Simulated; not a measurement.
In doubt: one-shot GW on d or f shells is unsure, so the values of those runs are not to be relied on.

Planning a GW calculation on CuSbS2 (Chalcostibite).

```
Cu Sb S
1.0
     6.01600    0.00000    0.00000
     0.00000    3.79680    0.00000
     0.00000    0.00000   14.49900
Cu Sb S
4 4 8
Cartesian
  4.4897 2.8476 2.4953
  4.5343 0.9492 9.7448
  1.4817 2.8476 4.7542
  1.5263 0.9492 12.0037
  1.3506 0.9492 0.9221
  1.6574 2.8476 8.1716
  4.3586 0.9492 6.3274
  4.6654 2.8476 13.5769
  3.7540 0.9492 1.3919
  5.2700 2.8476 8.6414
  0.7460 0.9492 5.8576
  2.2620 2.8476 13.1071
  0.7881 2.8476 2.5910
  2.2199 0.9492 9.8405
  3.7961 2.8476 4.6585
  5.2279 0.9492 11.9080
```

The cell and positions come from the Crystallography Open Database and are kept as given unless a step says otherwise. Spin-orbit coupling is left out unless a run names it.

Runs so far (start LDA, PAW set soft_1 files, 2×4×2 mesh). Times are wall times on 1 × NVIDIA H100 80GB HBM3 (shared by 6 runs) with 3 threads of AMD EPYC 7R13 (Zen 3), shared host, good to a factor of about two.

```tsv
bands summed	cutoff (eV)	gap on the mesh (eV)	time
254	36	1.710	23 s
551	72	1.338	43 s
```

Question: What should the next rung give, with 1080 bands and screening to 120 eV, and where is the limit?

The error falls about as one over the bands when the cutoff rises with them. A line through the two highest rungs given predicts 1.182 eV; the run gave 1.192 eV, close to it. The two highest rungs put the limit near 1.040 eV, the pair below near 1.019 eV; their difference is a rough measure of what is unsettled in bands and cutoff; the mesh is a separate error.

Gaps are over the mesh's points; an edge off the mesh would be missed. Limits: not at the basis limit; d shell near the gap, gap tends to lie low; no spin-orbit coupling; coarse k mesh.

[Paths, hosts, dates, memory and timing lines, banners, echoed tables and standing remarks are left out of the program output.]

[Logs are printed without paths, hosts, clocks, repeated set-up lines and the standing remarks that a program may print on its own settings, such as how far it seeks lower states.]

[Runs of the session that timed out or met a known fault of the program may be left out.]

[Cells called generated may have been cut or substituted from an entry of the Crystallography Open Database or the Materials Project.]

[Hosts, paths, dates, database ids (printed as entryN), source tags and the programs' standing remarks are cut or masked in the printed files.]
